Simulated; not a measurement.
# Cu_i (void) (+1) in a 54-atom cell of MgO (Fm-3m), part 2 of 2

Wanted: the geometry of Cu_i (void) at charge +1 in MgO (Fm-3m), and the states that it brings. We take a cell of 54 host atoms with 1 Cu put in.

Plane-wave PAW DFT, r2SCAN; relaxation and single points of a defect supercell at fixed charge in a uniform background.

So far: The structure; Geometry, r2SCAN.

### Step 3. Levels and charges at this geometry

Level of this step: plane-wave PAW DFT, r2SCAN; single point of a charged defect supercell on the structure relaxed with r2SCAN; PAW set soft_1.

The relaxed structure is kept and the sampling changed to a 2×2×2 shifted mesh. This run also reports how far each state near the gap is spread.

The sampling is now a 2×2×2 shifted mesh.

Contents of qp1.point/input.yaml:

```yaml
crystal:
  checkpoint: "../qp1.relax.run"
  host: checkpoint
total_charge: 1
basis:
  ecutwfc: 500
  xc_grid: 2
hamiltonian:
  xc: r2scan
  pseudopotentials: { kind: paw, paw: { folder: soft_1 } }
kpoints:
  mp_grid: { grid: [2, 2, 2], shift: [0.5, 0.5, 0.5] }
scf:
  occupations: { method: fermi_dirac, width: 0.01 }
  max_iter: 80
output:
  forces: true
  eigenvalues: true
  charged_corrections:
    epsilon: 3.24
    static_epsilon: 10.37
    defect_position: [0.25, 0.25, 0.916667]
  eigenstates: { localisation: true }
  populations: true
  band_densities: [{ bands: [v1, v1] }, { bands: [c1, c1] }]
  write_density: true
  write_potential: true
  volumetric_format: npy
checkpoint:
  read: "../qp1.relax.run"
  write: "../qp1.point.run"
  compress: false
  write_wavefunctions: false
  write_every: 100000
```

Command:

```sh
$ dft run input.yaml --threads 4 --pin off --max-ram 7536MiB --backend cpu --events-out ev --progress --plain --runs-dir out
```

Numbers of over 12 decimals in the logs are rounded to 6 here.

Output:

```text
[...]
crystal.checkpoint: the structure is that of <dir>, a `relax` run, at its step 10: its result, under r2scan at a charge of 1 e; 55 atoms read, 0 with a starting moment; crystal.structure_sha256 for this input is
[...]
Crystal: 55 atoms, lattice volume = 502.776 Å³
Basis set: ecut = 500 eV, 12675 PW (Γ), exchange–correlation on 144×144×144 points (8 copies of the dense FFT grid, shifted against one another)
Bands: 280, of which v1, the nominal top of the filled ones, is band 225 counted from 1 (224 counted from 0)
Symmetry: 1 space group operations
[...]
k-points: 4 of 8 (time reversal used)
[...]
Stability of the state it starts from, as read at its close in the unpolarized treatment: not read negative (Ritz values of 1 − χ₀K, real part plus size of imaginary part, from 0.97 to 1.2, by its mixing steps under no symmetry)
[...]
SCF iter   7: F=-74089.529820 eV  HF=-74089.529820 eV  |F-HF|=4.32e-8  |Δ(HF+E_count)|=   1.68e-7  Δρ=6.03e-6  dr2=9.27e-8  dr2_τ=1.20e-8  ethr=2.22e-11  ⟨swp⟩=6.0  Hψ=6752  notcnv=0
SCF 1 converged in 7 iterations: F = -74089.529820 eV  dr2 = 9.27e-8
[...]
SCF converged after 7 iterations
Free energy (F): -74089.529820 eV
[...]
Internal energy: -74089.529820 eV  (E = F + TS)
E sigma→0 (E₀):  -74089.529820 eV
Fermi energy:    11.631517 eV
[...]
--- Forces (eV/Å), atoms counted from 1 ---
  atom   1  Mg    -0.00254191    -0.00431434    -0.00076835
  atom   2  O     -0.01075082    -0.01499595    -0.04389961
  [... 3 atoms left out ...]
  atom   6  O      0.02876486     0.03106952     0.02909247
  atom   7  Mg     0.00262434     0.00639357     0.00331841
  [... 4 atoms left out ...]
  atom  12  O     -0.00949864    -0.04957488    -0.00916370
  [... 4 atoms left out ...]
  atom  17  Mg    -0.00140725    -0.00139773    -0.00077878
  [... 1 atom left out ...]
  atom  19  Mg     0.00721826    -0.00062310     0.00868773
  [... 4 atoms left out ...]
  atom  24  O     -0.04643055    -0.01167909    -0.01170792
  atom  25  Mg    -0.01533348    -0.00919646    -0.01655902
  [... 3 atoms left out ...]
  atom  29  Mg     0.00532881     0.00564908     0.00132977
  [... 25 atoms left out ...]
  atom  55  Cu     0.01431775     0.00664288     0.01137860
  max |Σ_I F_I| component: 1.51e-2 eV/Å
--- Charged-cell corrections in eV (Makov–Payne, q = +1.000 e, ε = 3.240 of the electrons, 10.370 with the ions) ---
[...]
E_corr1          = +0.807157  (monopole, q²α_M/2εL)
  F Makov-Payne    = n/a  (the rows are of the electrons' constant alone; dft place-levels tells what screens the charge)
[...]
--- Band table (eV) ---
[...]
[... further k-points left out ...]
--- Löwdin populations: 55 sites ---
  site symbol       q [e]
     0     Mg      8.4299
     1      O      7.3504
  [... 3 atoms left out ...]
     5      O      7.3445
     6     Mg      8.4504
  [... 4 atoms left out ...]
    11      O      7.3512
  [... 4 atoms left out ...]
    16     Mg      8.4308
  [... 1 atom left out ...]
    18     Mg      8.4508
  [... 4 atoms left out ...]
    23      O      7.3501
    24     Mg      8.4474
  [... 3 atoms left out ...]
    28     Mg      8.4505
  [... 25 atoms left out ...]
    54     Cu     18.3466
  spilling = 0.008472 (of n_electrons = 450.000000)
--- Band densities, each state counted as filled ---
  window                                       electrons  max residual (eV)  cut levels
  bands: [v1, v1]                               2.000000             1.9e-9           0
  bands: [c1, c1]                               2.000000             9.9e-5           0
```

It took 55 s on 4 threads of Intel Xeon 6975P-C (Granite Rapids), shared host; peak memory 3.6 GiB.

Under r2SCAN at a 2×2×2 shifted mesh the largest force component on this structure is 0.05 eV/Å.

From eigenstates.tsv, first k-point; energies on the run's zero. The participation number counts the atoms that a state is spread over, of 55; bands count from 0.

| spin | band | energy (eV) | occupation | participation | largest share on | share |
| --- | --- | --- | --- | --- | --- | --- |
| both | 219 | 7.938 | 2.00 | 21.0 | O46 | 0.10 |
| both | 220 | 8.871 | 2.00 | 2.1 | Cu55 | 0.68 |
| both | 221 | 8.873 | 2.00 | 2.1 | Cu55 | 0.69 |
| both | 222 | 9.348 | 2.00 | 2.5 | Cu55 | 0.62 |
| both | 223 | 9.405 | 2.00 | 2.7 | Cu55 | 0.58 |
| both | 224 | 9.413 | 2.00 | 2.7 | Cu55 | 0.58 |
| both | 225 | 13.846 | 0.00 | 37.5 | Cu55 | 0.07 |
| both | 226 | 15.537 | 0.00 | 32.4 | Cu55 | 0.10 |
| both | 227 | 16.328 | 0.00 | 47.4 | O6 | 0.05 |
| both | 228 | 16.640 | 0.00 | 34.6 | O12 | 0.07 |
| both | 229 | 16.647 | 0.00 | 35.1 | O24 | 0.06 |

Under r2SCAN at the first k-point of a 2×2×2 shifted mesh, the highest filled state is spread over 3 of 55 atoms, and the lowest empty one, 4.43 eV above it, is spread over 37 of 55 atoms.

Löwdin populations of the atoms near the centre, and their excess over far atoms of the same element, which can also hold differences between inequivalent host sites (the log counts sites from 0):

| atom | distance from the centre (Å) | electrons | excess |
| --- | --- | --- | --- |
| Cu55 | 0.04 | 18.347 | - |
| O12 | 1.93 | 7.351 | -0.071 |
| O2 | 1.94 | 7.350 | -0.072 |
| O24 | 1.94 | 7.350 | -0.072 |
| O6 | 1.96 | 7.345 | -0.078 |
| Mg25 | 2.14 | 8.447 | 0.014 |
| Mg7 | 2.16 | 8.450 | 0.017 |
| Mg29 | 2.16 | 8.451 | 0.018 |

Smooth density of the highest filled band in the ac plane at fractional y = 0.250, through the centre, with atoms of Cu within 0.45 Å of it.

Values in Å⁻³, 13 rows by 16 columns, each cell a mean:
```
0.0 0.0 0.2 1.4 1.2 0.1 0.0 0.0 0.0 0.0 0.0 0.0 0.0 0.0 0.0 0.0
0.0 0.0 0.0 0.5 1.7 0.3 0.0 0.0 0.0 0.0 0.0 0.0 0.0 0.0 0.0 0.0
0.0 0.0 0.0 0.0 0.1 0.1 0.0 0.0 0.0 0.0 0.0 0.0 0.0 0.0 0.0 0.0
0.0 0.0 0.0 0.0 0.0 0.0 0.0 0.0 0.0 0.0 0.0 0.0 0.0 0.0 0.0 0.0
0.0 0.0 0.0 0.0 0.0 0.0 0.0 0.0 0.0 0.0 0.0 0.0 0.0 0.0 0.0 0.0
0.0 0.0 0.0 0.0 0.0 0.0 0.0 0.0 0.0 0.0 0.0 0.0 0.0 0.0 0.0 0.0
0.0 0.0 0.0 0.0 0.0 0.0 0.0 0.0 0.0 0.0 0.0 0.0 0.0 0.0 0.0 0.0
0.0 0.0 0.0 0.0 0.0 0.0 0.0 0.0 0.0 0.0 0.0 0.0 0.0 0.0 0.0 0.0
0.0 0.0 0.0 0.0 0.0 0.0 0.0 0.0 0.0 0.0 0.0 0.0 0.0 0.0 0.0 0.0
0.0 0.0 0.0 0.0 0.0 0.0 0.0 0.0 0.0 0.0 0.0 0.0 0.0 0.0 0.0 0.0
0.0 0.0 0.0 0.0 0.0 0.0 0.0 0.0 0.0 0.0 0.0 0.0 0.0 0.0 0.0 0.0
0.0 0.0 0.0 0.0 0.0 0.0 0.0 0.0 0.0 0.0 0.0 0.0 0.0 0.0 0.0 0.0
0.0 0.0 0.0 0.1 0.0 0.0 0.0 0.0 0.0 0.0 0.0 0.0 0.0 0.0 0.0 0.0
```
Columns run along a (8.9 Å), rows up along c (8.9 Å). Atoms in or near the plane, at fractional coordinates: Cu at (0.25, 0.92).

Smooth density of the lowest empty band in the ac plane at fractional y = 0.250, through the centre, with atoms of Cu within 0.45 Å of it.

Ten steps, logarithmic in the rise over the least value, from '0' (0.00 Å⁻³) to '9' (0.18 Å⁻³), each cell a mean:
```
4567556676433221100111223
3356589765432222100011223
2123458734111222100001223
2034345543143122210110123
3125525775255223210121012
2212314676323112221010012
2221003566520012211000001
1223223444442222211100001
1112333333233322211011011
0001222221112222210000111
0000112210000122100000010
0001101110021011100110001
0002100110022001100121001
1001100010000000100011000
1110000000000000000000001
2222111100111111100010112
2222222110111111110111222
2222222210001111110011222
2111122210000111110000222
2024212320011011110110123
3225512321022001110022023
4423413432011001110011013
4554224554210000000000012
4676536765322111100111123
```
Columns run along a (8.9 Å), rows up along c (8.9 Å). Atoms in or near the plane, at fractional coordinates: Cu at (0.25, 0.92).

Valence density in the ac plane at fractional y = 0.250, through the centre, with atoms of Cu within 0.45 Å of it. It is the smooth field of the valence electrons, not physical close to the nuclei.

Values in e/Å³, 13 rows by 16 columns, each cell a mean:
```
 0  0  1 19 19  1  0  0  0  0  0  0  0  0  0  0
 0  1  1  8 24  3  1  1  0  0  0  0  1  1  0  0
 0  1  1  1  1  1  0  1  1  0  0  0  1  1  0  0
 1  0  1  0  0  0  0  0  1  0  1  1  0  1  0  0
 1  0  0  0  0  0  0  0  0  0  0  1  0  0  0  0
 0  0  0  0  0  0  0  0  0  0  0  0  1  0  0  0
 0  1  1  1  0  0  1  1  1  0  0  0  1  1  0  0
 1  0  1  1  0  1  0  1  1  0  0  0  1  1  1  0
 1  0  0  0  0  1  1  0  0  0  0  1  0  0  0  0
 0  0  0  0  0  0  0  0  0  0  0  0  0  0  0  0
 0  1  1  0  0  0  1  1  1  0  0  0  1  1  0  0
 0  0  1  1  0  0  0  1  1  0  0  0  1  1  1  0
 0  0  1  1  0  0  0  0  0  0  1  1  0  0  0  0
```
Columns run along a (8.9 Å), rows up along c (8.9 Å). Atoms in or near the plane, at fractional coordinates: Cu at (0.25, 0.92).

From the caveats of place-levels on the r2SCAN run of this state at a 2×2×2 shifted mesh, each cut to its opening words:

- charge +1: it parts from the run at its places by a charge that spreads by about 1.6 Å along one vector (1.3 Å or more is wide), by its potential at epsilon 3.24, taken [...]

### Step 4. Results

```
charge                                                                 : +1
total moment                                                           : none, the run has no spin polarisation
energy gained in the first finished relaxation of this state as set up : 7.29 eV, from the start as set up
largest displacement from the places given at the start                : 0.35 Å
neighbours of Cu55                                                     : O 1.92, O 1.95, O 1.95, O 1.95, Mg 2.15, Mg 2.15, Mg 2.15, Mg 2.17 Å
highest filled state at the first k-point                              : spread over 3 of 55 atoms
lowest empty state at the first k-point                                : 4.43 eV above it, spread over 37 of 55 atoms
```

At charge +1 the cell relaxes by 7.29 eV from its start (a figure that depends in part on that start) in its first finished relaxation; after the last one (r2SCAN) atoms stand up to 0.35 Å from the places given at the start; at the first k-point the highest filled state is spread over 3 of 55 atoms and the lowest empty one lies 4.43 eV above it. place-levels (r2SCAN) holds charge +1 at 0 μB, and puts (+2/+1) at 0.17 eV and (+1/0) at 5.72 eV (with band filling) above the valence top, with a gap of 5.68 eV. The energy fell by 7.287 eV from the randomly displaced start; against the sites as typed, Mg19 ends farthest off, by 0.35 Å, once the mean shift is taken out. Against a neutral run at the same places, place-levels reads the difference in charge as wide (1.57 Å where it is widest against the cell, wide from 1.26 Å); the carrier so read can be that of either run. What this leaves open: the images are only 8.9 Å apart; r2SCAN makes the gap too small and tends to spread out bound carriers.

[Logs are printed without paths, hosts, clocks, repeated set-up lines and the standing remarks that a program may print on its own settings, such as how far it seeks lower states.]

[Hosts, paths, dates, database ids (printed as entryN), source tags and the programs' standing remarks are cut or masked in the printed files.]

[A defect's name tells the site on which it was built; relaxed atoms can leave that site.]

[For some hosts the program warned that the k-mesh of the response run may be too coarse for force constants and the static dielectric constant; such warnings are not shown here.]
